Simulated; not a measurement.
# N_H in MgH2 (Pbcn), charge −2, part 2 of 2

One charge state (−2) of a substitutional impurity in MgH2 (Pbcn), run in a cell of 96 host atoms with 1 H taken out and 1 N put in.

Plane-wave PAW DFT, LDA; relaxation and single points of a defect supercell at fixed charge in a uniform background.

So far. Step 3 (Single point): Under LDA at one point at (¼, ¼, ¼), the highest filled state is spread over 3 of 96 atoms, and the lowest empty one, 2.56 eV above it, is spread over 79 of 96 atoms.

## Step 4: Another attempt

Level of this step: plane-wave DFT, LDA; single point of a charged defect supercell on the structure relaxed with LDA, settings changed.

The same state is set up once more, with less care.

File qm2.try0/input.yaml:

```yaml
crystal:
  lattice:
    - [8.84084502, 0.0, 0.0]
    - [0.0, 10.67891603, 0.0]
    - [0.0, 0.0, 9.68592631]
  atoms:
    - { symbol: Xx, position: [0.25245313, 0.4148834, 0.3759053] }
    - { symbol: Mg, position: [-0.00131241, 0.33609037, 0.12777513] }
    - { symbol: Mg, position: [0.24987479, 0.08249876, 0.12710783] }
    - { symbol: Mg, position: [-0.00310503, 0.16535597, 0.37497061] }
    - { symbol: H, position: [0.36319814, 0.44269029, 0.2102] }
    - { symbol: H, position: [0.11606115, 0.29978952, 0.28970261] }
    - { symbol: H, position: [0.36514181, 0.28756622, 0.46145845] }
    - { symbol: H, position: [0.13477021, 0.44608156, 0.03945481] }
    - { symbol: H, position: [0.36577293, 0.05026291, 0.45951427] }
    - { symbol: H, position: [0.11531278, 0.19644246, 0.04010668] }
    - { symbol: H, position: [0.38693991, 0.19404823, 0.20660865] }
    - { symbol: H, position: [0.13466756, 0.04981242, 0.29211612] }
    - { symbol: Mg, position: [0.24605025, 0.41676237, 0.87632524] }
    - { symbol: Mg, position: [-0.00634258, 0.33805547, 0.6210789] }
    - { symbol: Mg, position: [0.2506698, 0.08767716, 0.62263456] }
    - { symbol: Mg, position: [-0.00090143, 0.16785464, 0.87527874] }
    - { symbol: H, position: [0.35656747, 0.44346622, 0.71776361] }
    - { symbol: H, position: [0.1111923, 0.30452733, 0.78832582] }
    - { symbol: H, position: [0.38317232, 0.30433367, 0.96258316] }
    - { symbol: H, position: [0.13827767, 0.4425543, 0.54236389] }
    - { symbol: H, position: [0.3636655, 0.05582696, 0.95900565] }
    - { symbol: H, position: [0.10683086, 0.19439655, 0.54229123] }
    - { symbol: H, position: [0.38477658, 0.20012654, 0.70763132] }
    - { symbol: H, position: [0.13475374, 0.05509106, 0.78971576] }
    - { symbol: Mg, position: [0.25530649, 0.90996562, 0.37857457] }
    - { symbol: Mg, position: [5.724e-05, 0.83185523, 0.12773216] }
    - { symbol: Mg, position: [0.2516402, 0.58502758, 0.12846209] }
    - { symbol: Mg, position: [0.01081653, 0.66085452, 0.37796263] }
    - { symbol: H, position: [0.36428721, 0.94222849, 0.2097707] }
    - { symbol: H, position: [0.12297121, 0.79794632, 0.28849095] }
    - { symbol: H, position: [0.39114445, 0.79864719, 0.46261687] }
    - { symbol: H, position: [0.13348142, 0.94649478, 0.04049879] }
    - { symbol: H, position: [0.31141837, 0.57906367, 0.43424618] }
    - { symbol: H, position: [0.11688004, 0.69752762, 0.03739897] }
    - { symbol: H, position: [0.38915338, 0.68943652, 0.21822232] }
    - { symbol: H, position: [0.12049802, 0.54101927, 0.27580815] }
    - { symbol: Mg, position: [0.25159533, 0.91685608, 0.87611219] }
    - { symbol: Mg, position: [-0.0004679, 0.83309018, 0.62480959] }
    - { symbol: Mg, position: [0.26089426, 0.58060768, 0.62233696] }
    - { symbol: Mg, position: [4.816e-05, 0.66605245, 0.87168282] }
    - { symbol: H, position: [0.3640032, 0.94816944, 0.71056173] }
    - { symbol: H, position: [0.11337553, 0.80715777, 0.79197975] }
    - { symbol: H, position: [0.38428847, 0.80315128, 0.96456486] }
    - { symbol: H, position: [0.13624461, 0.94697141, 0.54123185] }
    - { symbol: H, position: [0.36573197, 0.5534244, 0.96293733] }
    - { symbol: H, position: [0.11781267, 0.69800852, 0.54751233] }
[... 2 lines left out ...]
    - { symbol: Mg, position: [0.73240384, 0.42347001, 0.37850047] }
    - { symbol: Mg, position: [0.50498969, 0.33677219, 0.12393408] }
    - { symbol: Mg, position: [0.74599257, 0.08141333, 0.1288919] }
    - { symbol: Mg, position: [0.49874131, 0.16752772, 0.37500015] }
[... 8 lines left out ...]
    - { symbol: Mg, position: [0.75079892, 0.41744968, 0.86951765] }
    - { symbol: Mg, position: [0.50083985, 0.34732448, 0.61638454] }
    - { symbol: Mg, position: [0.74729677, 0.08852309, 0.62364509] }
    - { symbol: Mg, position: [0.49816666, 0.17093791, 0.87195812] }
[... 3 lines left out ...]
    - { symbol: "N", position: [0.58733262, 0.48654945, 0.51637049] }
[... 4 lines left out ...]
    - { symbol: Mg, position: [0.74449148, 0.90712391, 0.38206127] }
    - { symbol: Mg, position: [0.50237011, 0.82332255, 0.13541331] }
    - { symbol: Mg, position: [0.75653934, 0.58363389, 0.1197297] }
    - { symbol: Mg, position: [0.51484187, 0.63087825, 0.40001343] }
[... 8 lines left out ...]
    - { symbol: Mg, position: [0.74836919, 0.91726134, 0.87717328] }
    - { symbol: Mg, position: [0.50337748, 0.83868405, 0.62368828] }
    - { symbol: Mg, position: [0.73661513, 0.58655925, 0.61904356] }
    - { symbol: Mg, position: [0.5005814, 0.66706564, 0.87652169] }
    - { symbol: H, position: [0.86232004, 0.94747221, 0.70940213] }
    - { symbol: H, position: [0.60894078, 0.81064395, 0.79466071] }
    - { symbol: H, position: [0.8851887, 0.80356041, 0.96077274] }
    - { symbol: H, position: [0.62766978, 0.960033, 0.5390343] }
    - { symbol: H, position: [0.87431577, 0.55011328, 0.96119164] }
    - { symbol: H, position: [0.64547231, 0.73487698, 0.53683832] }
    - { symbol: H, position: [0.88305898, 0.69711907, 0.70923326] }
    - { symbol: H, position: [0.64685955, 0.56397773, 0.80202233] }
  host:
    repeats: [2, 2, 2]
    atoms:
      - { symbol: Mg, position: [0.5, 0.83082507, 0.75] }
      - { symbol: Mg, position: [0.0, 0.66917493, 0.25] }
      # ... 10 more atoms of the perfect host
total_charge: -2
basis:
  ecutwfc: 420
  xc_grid: 2
hamiltonian:
  xc: lda
kpoints:
  mp_grid: { grid: [1, 1, 1], shift: [0.25, 0.25, 0.25] }
scf:
  occupations: { method: fixed }
  max_iter: 75
output:
  forces: true
  eigenvalues: true
  charged_corrections:
    epsilon: [4.33, 4.44, 4.44]
    static_epsilon: [11.73, 11.23, 11.76]
    defect_position: [0.636154, 0.445534, 0.540094]
```

The run is started by

```bash
$ dft run input.yaml --threads 4 --pin off --max-ram 6594MiB --backend cpu --events-out ev --progress --plain --runs-dir out
```

Output:

```text
Error: YAML parse error: error: line 7 column 17: `Xx` is not an element symbol (H … Og, case-exact)
 --> <input>:7:17
  |
5 |     - [0.0, 0.0, 9.68592631]
6 |   atoms:
7 |     - { symbol: Xx, position: [0.25245313, 0.4148834, 0.3759053] }
  |                 ^ `Xx` is not an element symbol (H … Og, case-exact)
8 |     - { symbol: Mg, position: [-0.00131241, 0.33609037, 0.12777513] }
9 |     - { symbol: Mg, position: [0.24987479, 0.08249876, 0.12710783] }
  |
```

Elapsed: 0.01 s, on 4 threads of Arm Neoverse V2, shared host; peak memory 0.09 GiB.

The program refused the input before any cycle.

The program's message: “Error: YAML parse error: error: line 7 column 17: `Xx` is not an element symbol (H … Og, case-exact)”

The fault put into the input: an unknown element.

What was changed: crystal.atoms[0].symbol = "Xx" (was "Mg").

From the caveats of place-levels on the LDA run of this state at one point at (¼, ¼, ¼), each cut to its opening words:

- charge −2: how wide its charge is, is not read beside other atoms or cores, and a band state would take no correction
- charge −2: its displacements don't fall off away from the defect: farther atoms stand 0.05 Å off the host's places

## Step 5: Summary of results

- charge: −2
- total moment: none, the run has no spin polarisation
- energy gained in the first finished relaxation of this state as set up: 3.51 eV, from the randomly displaced start
- largest displacement from the ideal sites: 0.63 Å
- neighbours of N68: Mg 1.93, Mg 1.97, Mg 1.97, Mg 2.01, H 2.63, H 2.71, H 2.72, H 2.75 Å
- correction by place-levels, image charge and alignment (LDA): 0.54 eV
- move of N68 off its site: 0.63 Å
- highest filled state at the first k-point: spread over 3 of 96 atoms
- lowest empty state at the first k-point: 2.56 eV above it, spread over 79 of 96 atoms

At charge −2 the cell relaxes by 3.51 eV from its start (a figure that depends in part on that start) in its first finished relaxation; after the last one (LDA) atoms stand up to 0.63 Å from the ideal sites; at the first k-point the highest filled state is spread over 3 of 96 atoms and the lowest empty one lies 2.56 eV above it. place-levels (LDA) holds charge −2 at 0 μB, and puts (−1/−2) at 2.65 eV (no change of the lowest state) above the valence top, with a gap of 3.32 eV. The energy fell by 3.507 eV from the randomly displaced start; against the sites as typed, N68 ends farthest off, by 0.63 Å, once the mean shift is taken out. N68 ends 0.64 Å from where it was put, so the defect's name tells the start alone. Limits: one k-point off the zone centre stands for the whole zone; the images are only 8.8 Å apart; LDA makes the gap too small and tends to spread out bound carriers.

[Logs are printed without paths, hosts, clocks, repeated set-up lines and the standing remarks that a program may print on its own settings, such as how far it seeks lower states.]

[Hosts, paths, dates, database ids (printed as entryN), source tags and the programs' standing remarks are cut or masked in the printed files.]

[A defect's name tells the site on which it was built; relaxed atoms can leave that site.]

[For some hosts the program warned that the k-mesh of the response run may be too coarse for force constants and the static dielectric constant; such warnings are not shown here.]
